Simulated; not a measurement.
# Calculated records

Optical response of a layer of Li2H2Pt (model structure). The cell holds 5 atoms: 1 Pt, 2 Li and 2 H. Its edges and angles: a = 3.134 Å, b = 4.433 Å, c = 18.350 Å, α = 90.0°, β = 90.0°, γ = 45.0°. All Pd replaced by Pt in a single layer of Li2H2Pd. Vacuum lies along c. The calculation used DFT, PBE, plane-wave PAW, default files, scalar-relativistic, independent-particle optical response without local fields (and 2 further levels or steps), with response mesh 22×22×1, line width 0.05 eV, carrier damping 0.03 eV, cutoff 420 eV, Fermi-Dirac occupations, smearing width 0.05 eV, geometry relaxed in one of its runs. The gap on the path is 0 eV and the strongest absorbance peak is 10.9 eV. The peak absorbance is 23.4 %. It took 3 runs, 56 s in all on 4 threads of Intel Xeon Platinum 8488C (Sapphire Rapids), shared host (the runs of this entry). At this level (PBE, independent particles) the Li2H2Pt sheet is metallic or nearly so and absorbs 0.6 % of green light at normal incidence. In the base run the highest peak of the absorbance, the carriers’ rise at the lowest energies apart, is 23.4 % of normally incident light, at 10.86 eV (E ∥ x, up to 20 eV). Values taken over the cell's volume include its vacuum. The program's warnings: optics band completion and optics on partly filled bands. The Fermi-Dirac width of 0.05 eV acts as an electron temperature of 580 K in the carriers' term. The carriers' damping of 0.03 eV is typed, not computed; it shapes the response at the lowest energies. Spin-orbit coupling is left out although heavy atoms are present.

[Hosts, paths, dates, database ids (printed as entryN), source tags and the programs' standing remarks are cut or masked in the printed files.]
